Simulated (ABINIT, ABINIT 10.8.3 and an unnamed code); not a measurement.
**NaCl (Fm-3m): one GW calculation in two programs**

At matched settings, how closely do two programs agree for NaCl (Fm-3m)?

Calculated with ABINIT 10.8.3 and the unnamed code; PBE and many-body steps on it, plane waves.

The database entry behind the starting cell differs from later determinations by our own check (an axis about 0.4 % short against later determinations), so it need not match the best structure at ambient conditions.

### Step 1. Starting point

It takes space group Fm-3m (No. 225, cubic). Conventional cell: a = 5.620 Å, b = 5.620 Å, c = 5.620 Å, α = 90.00°, β = 90.00°, γ = 90.00°. Nearest to Na lie 6 Cl at 2.81 Å. Nearest to Cl lie 6 Na at 2.81 Å. Farther neighbours and most contacts between anions are not listed.

The cell and positions come from the Crystallography Open Database and are kept as given unless a step says otherwise.

### Step 2. Empty states on the mesh, 6×6×6 mesh, 592 bands

This step: ABINIT 10.8.3; DFT, PBE, plane waves, norm-conserving pseudopotentials.

The sums over transitions need many empty states on a uniform mesh; this step solves for them.

run.abi reads:

```
acell 3*1.0 Angstrom
rprim 
  0.000000000000 2.810000000000 2.810000000000
  2.810000000000 0.000000000000 2.810000000000
  2.810000000000 2.810000000000 0.000000000000
ntypat 2
znucl 11 17
natom 2
typat 1 2
xred 
  0.000000000000 0.000000000000 0.000000000000
  0.500000000000 0.500000000000 0.500000000000
pp_dirpath "pseudos"
pseudos "Na.upf, Cl.upf"
ecut 38
ngkpt 6 6 6
nshiftk 1
shiftk 0 0 0
kptopt 1
chksymbreak 0
irdden 1
istwfk *1
nband 592
prtvol 0
optdriver 6
gwr_task "HDIAGO"
paral_kgb 0
occopt 1
indata_prefix "in"
outdata_prefix "out"
tmpdata_prefix "tmp"
```

Run with:

```console
OMP_NUM_THREADS=1 mpirun -n 4 abinit run.abi > log
```

The program printed:

```text
.Version 10.8.3 of ABINIT. v10.8.2 released Aug 2026.

 Symmetries : space group Fm -3 m (#225); Bravais cF (face-center cubic)
[... echo of the input left out ...]
== DATASET  1 ==================================================================
-   mpi_nproc: 4, omp_nthreads: 1 (-1 if OMP is not activated)

--- !DatasetInfo
iteration_state: {dtset: 1, }
dimensions: {natom: 2, nkpt: 16, mband: 592, nsppol: 1, nspinor: 1, nspden: 1, mpw: 3383, }
cutoff_energies: {ecut:  38.0, pawecutdg:  -1.0, }
[...]
Direct band gap semiconductor
 Fundamental gap:     5.150 (eV)
   VBM:    -0.539 (eV) at k: [ 0.0000E+00,  0.0000E+00,  0.0000E+00]
   CBM:     4.611 (eV) at k: [ 0.0000E+00,  0.0000E+00,  0.0000E+00]
 Direct gap:         5.150 (eV) at k: [ 0.0000E+00,  0.0000E+00,  0.0000E+00]

== END DATASET(S) ==============================================================
================================================================================

 -outvars: echo values of variables after computation  --------
           etotal      0.0000000000E+00
            nband         592
             nkpt          16
          spgroup         225
 [... the other variables as echoed above ...]

 Calculation completed.
```

It took 63 s on 4 MPI ranks of Intel Xeon 6975P-C (Granite Rapids), shared host; peak memory 2.8 GiB; 4.2 min of CPU time.

Numbers from this step:

| Item | Value |
| --- | --- |
| gap | 5.150 eV |
| k of the valence top | 0, 0, 0 |
| k of the conduction bottom | 0, 0, 0 |
| least direct gap | 5.150 eV |
| k points computed | 16 |
| lowest point of the top converged band, above the valence top | 311.7801 eV |

On this mesh the gap is 5.150 eV.

The density comes from a self-consistent run that is not shown.

### Step 3. Screening, 6×6×6 mesh, 243 bands, screening to 247.6 eV

The RPA dielectric matrix is built and inverted for each q.

This step: RPA screening on PBE, plane waves, norm-conserving pseudopotentials.

Edit run.abi of step 2 so:

```diff
@@ -20,10 +20,11 @@
 chksymbreak 0
-irdden 1
 istwfk *1
-nband 592
-prtvol 0
-optdriver 6
-gwr_task "HDIAGO"
-paral_kgb 0
 occopt 1
+irdwfk 1
+optdriver 3
+nband 243
+ecuteps 9.1
+inclvkb 2
+awtr 1
+symchi 1
 indata_prefix "in"
```

The program printed:

```text
.Version 10.8.3 of ABINIT. v10.8.2 released Aug 2026.

 Symmetries : space group Fm -3 m (#225); Bravais cF (face-center cubic)
[... echo of the input left out ...]
== DATASET  1 ==================================================================
-   mpi_nproc: 4, omp_nthreads: 1 (-1 if OMP is not activated)

--- !DatasetInfo
iteration_state: {dtset: 1, }
dimensions: {natom: 2, nkpt: 16, mband: 243, nsppol: 1, nspinor: 1, nspden: 1, mpw: 3383, }
cutoff_energies: {ecut:  38.0, pawecutdg:  -1.0, }
electrons: {nelect:   1.60000000E+01, charge:   0.00000000E+00, occopt:   1.00000000E+00, tsmear:   1.00000000E-02, }

 SCREENING: Calculation of the susceptibility and dielectric matrices

 Based on a program developped by R.W. Godby, V. Olevano, G. Onida, and L. Reining.
 Incorporated in ABINIT by V. Olevano, G.-M. Rignanese, and M. Torrent.
.Using double precision arithmetic ; gwpc =  8

[... cell and pseudopotentials left out ...]
--------------------------------------------------------------------------------

 ==== K-mesh for the wavefunctions ====
 Number of points in the irreducible wedge :    16
[... list of points left out ...]
 Together with 48 symmetry operations and time-reversal symmetry
 yields   216 points in the full Brillouin Zone.

 ==== Q-mesh for the screening function ====
 Number of points in the irreducible wedge :    16
[... list of points left out ...]
 Together with 48 symmetry operations and time-reversal symmetry
 yields   216 points in the full Brillouin Zone.

 setmesh: FFT mesh size selected  =    32x   32x   32
          total number of points  =        32768

 vcoul_init : cutoff-mode = AUXILIARY_FUNCTION
 q-points for optical limit:   1
     1)      0.000010    0.000020    0.000030

- screening: taking advantage of time-reversal symmetry
- Maximum band index for partially occupied states nbvw = 8
- Remaining bands to be divided among processors   nbcw = 235
- Number of bands treated by each node ~58

 Number of electrons calculated from density =   16.0000; Expected =   16.0000
 average of density, n =  0.053429
 r_s =    1.6471
 omega_plasma =   22.2968 [eV]

 calculating chi0 at frequencies [eV] :
  1    0.000000E+00    0.000000E+00
  2    0.000000E+00    2.229681E+01

--------------------------------------------------------------------------------
  q-point number  1        q = ( 0.000000, 0.000000, 0.000000) [r.l.u.]
--------------------------------------------------------------------------------
[... chi0 elements left out ...]
 For q-point:  0.000010 0.000020 0.000030
  dielectric constant =   2.3520
  dielectric constant without local fields =   2.7669

  Average fulfillment of the sum rule on Im[epsilon] for q-point    1 :     81.86  [%]
[... wings left out ...]
  q-point number  2        q = ( 0.166667, 0.000000, 0.000000) [r.l.u.]
--------------------------------------------------------------------------------
[... chi0 elements left out ...]
  Average fulfillment of the sum rule on Im[epsilon] for q-point    2 :     88.37  [%]

 [... 14 further q-points ...]
```

It took 5 min on 4 MPI ranks; peak memory 3 GiB.

Numbers from this step:

| Quantity | Value |
| --- | --- |
| ε∞ with local fields, on this mesh, along the program's q direction | 2.352 |
| the same without local fields | 2.767 |
| plasma frequency | 22.30 eV |
| plane waves in the screening matrix | 387 |

Local fields lower ε∞ by 15 %.

### Step 4. ABINIT, norm-conserving, Godby-Needs plasmon pole

The self-energy is evaluated for the states that the input lists, and the levels follow from it, in one-shot runs by the linearised quasiparticle equation.

This step: G0W0 on PBE, plane waves, norm-conserving pseudopotentials.

Edit run.abi of step 3 so:

```diff
@@ -23,8 +23,15 @@
 irdwfk 1
-optdriver 3
+optdriver 4
 nband 243
+gwcalctyp 0
+ecutsigx 38
+symsigma 1
+nkptgw 1
+kptgw 
+  0.0000000000 0.0000000000 0.0000000000
+bdgw 
+  6 12
 ecuteps 9.1
-inclvkb 2
-awtr 1
-symchi 1
+irdscr 1
+ppmodel 1
 indata_prefix "in"
```

The program printed:

```text
.Version 10.8.3 of ABINIT. v10.8.2 released Aug 2026.

 Symmetries : space group Fm -3 m (#225); Bravais cF (face-center cubic)
[... echo of the input left out ...]
== DATASET  1 ==================================================================
-   mpi_nproc: 4, omp_nthreads: 1 (-1 if OMP is not activated)

--- !DatasetInfo
iteration_state: {dtset: 1, }
dimensions: {natom: 2, nkpt: 16, mband: 243, nsppol: 1, nspinor: 1, nspden: 1, mpw: 3383, }
cutoff_energies: {ecut:  38.0, pawecutdg:  -1.0, }
electrons: {nelect:   1.60000000E+01, charge:   0.00000000E+00, occopt:   1.00000000E+00, tsmear:   1.00000000E-02, }

 SIGMA: Calculation of the GW corrections

 Based on a program developped by R.W. Godby, V. Olevano, G. Onida, and L. Reining.
 Incorporated in ABINIT by V. Olevano, G.-M. Rignanese, and M. Torrent.
.Using double precision arithmetic ; gwpc =  8

[... cell and pseudopotentials left out ...]
--------------------------------------------------------------------------------

 ==== K-mesh for the wavefunctions ====
 Number of points in the irreducible wedge :    16
[... list of points left out ...]
 Together with 48 symmetry operations and time-reversal symmetry
 yields   216 points in the full Brillouin Zone.

 ==== Q-mesh for screening function ====
 Number of points in the irreducible wedge :    16
[... list of points left out ...]
 Together with 48 symmetry operations and time-reversal symmetry
 yields   216 points in the full Brillouin Zone.

 vcoul_init : cutoff-mode = AUXILIARY_FUNCTION
 q-points for optical limit:   1
     1)      0.000010    0.000020    0.000030
 setmesh: FFT mesh size selected  =    45x   45x   45
          total number of points  =        91125

 Number of electrons calculated from density =   16.0000; Expected =   16.0000
 average of density, n =  0.053429
 r_s =    1.6471
 omega_plasma =   22.2968 [eV]

 === KS Band Gaps ===
  >>>> For spin  1
   Minimum direct gap =   5.1497 [eV], located at k-point      :   0.0000  0.0000  0.0000
   Fundamental gap    =   5.1497 [eV], Top of valence bands at :   0.0000  0.0000  0.0000
                                       Bottom of conduction at :   0.0000  0.0000  0.0000
 SIGMA fundamental parameters:
 PLASMON POLE MODEL  1
 number of plane-waves for SigmaX                 3383
 number of plane-waves for SigmaC and W            387
 number of plane-waves for wavefunctions          3383
 number of bands                                   243
 number of independent spin polarizations            1
 number of spinorial components                      1
 number of k-points in IBZ                          16
 number of q-points in IBZ                          16
 number of symmetry operations                      48
 number of k-points in BZ                          216
 number of q-points in BZ                          216
 number of frequencies for dSigma/dE                 9
 frequency step for dSigma/dE [eV]                0.25
 number of omega for Sigma on real axis              0
 max omega for Sigma on real axis  [eV]           0.00
 zcut for avoiding poles [eV]                     0.10

 EPSILON^-1 parameters (SCR file):
 dimension of the eps^-1 matrix on file            387
 dimension of the eps^-1 matrix used               387
 number of plane-waves for wavefunctions          3383
 number of bands                                   243
 number of q-points in IBZ                          16
 number of frequencies                               2
 number of real frequencies                          1
 number of imag frequencies                          1

 matrix elements of self-energy operator (all in [eV])

 Perturbative Calculation

--- !SelfEnergy_ee
iteration_state: {dtset: 1, }
kpoint     : [   0.000,    0.000,    0.000, ]
spin       : 1
KS_gap     :    5.150
QP_gap     :    8.149
Delta_QP_KS:    2.999
data: !SigmaeeData |
     Band     E0 <VxcDFT>   SigX SigC(E0)      Z dSigC/dE  Sig(E)    E-E0       E
        6  -0.539 -14.493 -18.976   1.656   0.809  -0.236 -16.779  -2.286  -2.825
        7  -0.539 -14.493 -18.976   1.656   0.809  -0.236 -16.779  -2.286  -2.825
        8  -0.539 -14.493 -18.976   1.656   0.809  -0.236 -16.779  -2.286  -2.825
        9   4.611  -8.179  -4.218  -3.135   0.864  -0.158  -7.466   0.713   5.324
       10  10.523  -8.377  -3.612  -3.361   0.857  -0.167  -7.175   1.203  11.726
       11  10.523  -8.377  -3.612  -3.361   0.857  -0.167  -7.175   1.203  11.726
       12  10.523  -8.377  -3.612  -3.361   0.857  -0.167  -7.175   1.203  11.726

== END DATASET(S) ==============================================================
================================================================================

 -outvars: echo values of variables after computation  --------
           etotal      0.0000000000E+00
            nband         243
             nkpt          16
          spgroup         225
 [... the other variables as echoed above ...]

 Calculation completed.
```

Run time: 34 s. Hardware: 4 MPI ranks; peak memory 3.2 GiB; 2.2 min of CPU time.

Numbers from this step:

```
G0W0 gap on the points computed              : 8.149 eV
starting gap on the mesh                     : 5.150 eV
k of the valence top                         : 0, 0, 0
k of the conduction bottom                   : 0, 0, 0
Z at the valence top                         : 0.809
Z at the conduction bottom                   : 0.864
least direct G0W0 gap on the computed points : 8.149 eV
```

The gap on the mesh goes from 5.15 eV to 8.15 eV, a correction of +3.00 eV.

### Step 5. Screening, 6×6×6 mesh, 243 bands, screening to 247.6 eV

This step: RPA screening on PBE, plane waves, norm-conserving pseudopotentials.

Edit run.abi of step 4 so:

```diff
@@ -23,15 +23,14 @@
 irdwfk 1
-optdriver 4
+optdriver 3
 nband 243
-gwcalctyp 0
-ecutsigx 38
-symsigma 1
-nkptgw 1
-kptgw 
-  0.0000000000 0.0000000000 0.0000000000
-bdgw 
-  6 12
 ecuteps 9.1
-irdscr 1
-ppmodel 1
+inclvkb 2
+awtr 1
+symchi 1
+gwcalctyp 2
+nfreqre 16
+freqremax 40 eV
+nfreqim 8
+spmeth 1
+nomegasf 120
 indata_prefix "in"
```

The program printed:

```text
.Version 10.8.3 of ABINIT. v10.8.2 released Aug 2026.

 Symmetries : space group Fm -3 m (#225); Bravais cF (face-center cubic)
[... echo of the input left out ...]
== DATASET  1 ==================================================================
-   mpi_nproc: 4, omp_nthreads: 1 (-1 if OMP is not activated)

--- !DatasetInfo
iteration_state: {dtset: 1, }
dimensions: {natom: 2, nkpt: 16, mband: 243, nsppol: 1, nspinor: 1, nspden: 1, mpw: 3383, }
cutoff_energies: {ecut:  38.0, pawecutdg:  -1.0, }
electrons: {nelect:   1.60000000E+01, charge:   0.00000000E+00, occopt:   1.00000000E+00, tsmear:   1.00000000E-02, }

 SCREENING: Calculation of the susceptibility and dielectric matrices

 Based on a program developped by R.W. Godby, V. Olevano, G. Onida, and L. Reining.
 Incorporated in ABINIT by V. Olevano, G.-M. Rignanese, and M. Torrent.
.Using double precision arithmetic ; gwpc =  8

[... cell and pseudopotentials left out ...]
--------------------------------------------------------------------------------

 ==== K-mesh for the wavefunctions ====
 Number of points in the irreducible wedge :    16
[... list of points left out ...]
 Together with 48 symmetry operations and time-reversal symmetry
 yields   216 points in the full Brillouin Zone.

 ==== Q-mesh for the screening function ====
 Number of points in the irreducible wedge :    16
[... list of points left out ...]
 Together with 48 symmetry operations and time-reversal symmetry
 yields   216 points in the full Brillouin Zone.

 setmesh: FFT mesh size selected  =    32x   32x   32
          total number of points  =        32768

 vcoul_init : cutoff-mode = AUXILIARY_FUNCTION
 q-points for optical limit:   1
     1)      0.000010    0.000020    0.000030

- screening: taking advantage of time-reversal symmetry
- Maximum band index for partially occupied states nbvw = 8
- Remaining bands to be divided among processors   nbcw = 235
- Number of bands treated by each node ~58

 Number of electrons calculated from density =   16.0000; Expected =   16.0000
 average of density, n =  0.053429
 r_s =    1.6471
 omega_plasma =   22.2968 [eV]

 calculating chi0 at frequencies [eV] :
  1    0.000000E+00    0.000000E+00
  2    2.666667E+00    0.000000E+00
  3    5.333333E+00    0.000000E+00
[...]
23    0.000000E+00    5.678611E+01
 24    0.000000E+00    7.995545E+01

--------------------------------------------------------------------------------
  q-point number  1        q = ( 0.000000, 0.000000, 0.000000) [r.l.u.]
--------------------------------------------------------------------------------
[... chi0 elements left out ...]
  [... further frequencies ...]

 No. of calculated frequencies >  15, stop printing
 For q-point:  0.000010 0.000020 0.000030
  dielectric constant =   2.3704
  dielectric constant without local fields =   2.7918

  Average fulfillment of the sum rule on Im[epsilon] for q-point    1 :     81.87  [%]
[... wings left out ...]
  q-point number  2        q = ( 0.166667, 0.000000, 0.000000) [r.l.u.]
--------------------------------------------------------------------------------
[... chi0 elements left out ...]
  [... further frequencies ...]

 No. of calculated frequencies >  15, stop printing
  Average fulfillment of the sum rule on Im[epsilon] for q-point    2 :     88.37  [%]

 [... 14 further q-points ...]
```

Elapsed: 15 min, on 4 MPI ranks; peak memory 3.7 GiB; 59 min of CPU time.

Numbers from this step:

| Item | Value |
| --- | --- |
| ε∞ with local fields, on this mesh, along the program's q direction | 2.370 |
| the same without local fields | 2.792 |
| plasma frequency | 22.30 eV |
| plane waves in the screening matrix | 387 |

(Part 1 of 2 ends here.)

[Paths, hosts, dates, memory and timing lines, banners, echoed tables and standing remarks are left out of the program output.]

[Logs are printed without paths, hosts, clocks, repeated set-up lines and the standing remarks that a program may print on its own settings, such as how far it seeks lower states.]

[Runs of the session that timed out or met a known fault of the program may be left out.]

[Hosts, paths, dates, database ids (printed as entryN), source tags and the programs' standing remarks are cut or masked in the printed files.]

[G0W0 gaps are taken among the corrected bands and points alone; a level outside them can change the order at an edge.]

[Where the unnamed code stands beside ABINIT at settings called matched, ABINIT's density can come from a denser mesh and the files from another edition; pairs whose starting gaps differed by over 0.03 eV were left out, so agreement reads better than it is.]
